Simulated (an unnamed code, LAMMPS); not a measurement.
# Settings and their price: glassy 77ZrO2-23SiO2 (mol %) (90 atoms)

Density of this cell: 4.60 g/cm³. The cell holds 90 atoms: 23 Zr, 7 Si and 60 O. Its edges and angles: a = 10.551 Å, b = 10.551 Å, c = 10.551 Å, α = 90.0°, β = 90.0°, γ = 90.0°. 90 atoms (23 Zr, 7 Si, 60 O) placed at random at 4.39 g/cm³, melted at 4000 K for 10 ps at fixed volume with the Morse and Coulomb pair potential with partial charges (Pedone, Malavasi, Menziani, Cormack and Segre, J. Phys. Chem. B 110, 11780 (2006)). Quenched from 1800 K to 300 K at 50 K/ps and fixed volume, held 10 ps at zero pressure, then minimised at fixed cell.

Geometry: as built.

Reference run: Kohn-Sham DFT, PBE, PAW (set soft_2), plane waves (unnamed code), cutoff 420 eV, Γ point, fixed occupations.

```
r.m.s. force component                           : 0.759 eV/Å
pressure                                         : 1.975 GPa
gap (highest filled to lowest empty level) : 3.197 eV
SCF cycles                                       : 10
time                                             : 27 s on 4 threads of Arm Neoverse V1, shared host
```

Variants, in no order:
A. own harder PAW set (930 eV)
B. cutoff 500 eV
C. r2SCAN+rVV10 (500 eV)
D. k-mesh 2×2×2
E. cutoff 300 eV

Q: Order the variants from the smallest to the largest r.m.s. change of the forces.

B, A, D, E, C.

```csv
variant,"Δ force, r.m.s. (meV/Å)",share of r.m.s. force (%)
B. cutoff 500 eV,0.955,0.126
A. own harder PAW set (930 eV),3.83,0.505
D. k-mesh 2×2×2,14.6,1.93
E. cutoff 300 eV,37.1,4.89
C. r2SCAN+rVV10 (500 eV),97.2,12.8
```

[Logs are printed without paths, hosts, clocks, repeated set-up lines and the standing remarks that a program may print on its own settings, such as how far it seeks lower states.]

[Hosts, paths, dates, database ids (printed as entryN), source tags and the programs' standing remarks are cut or masked in the printed files.]
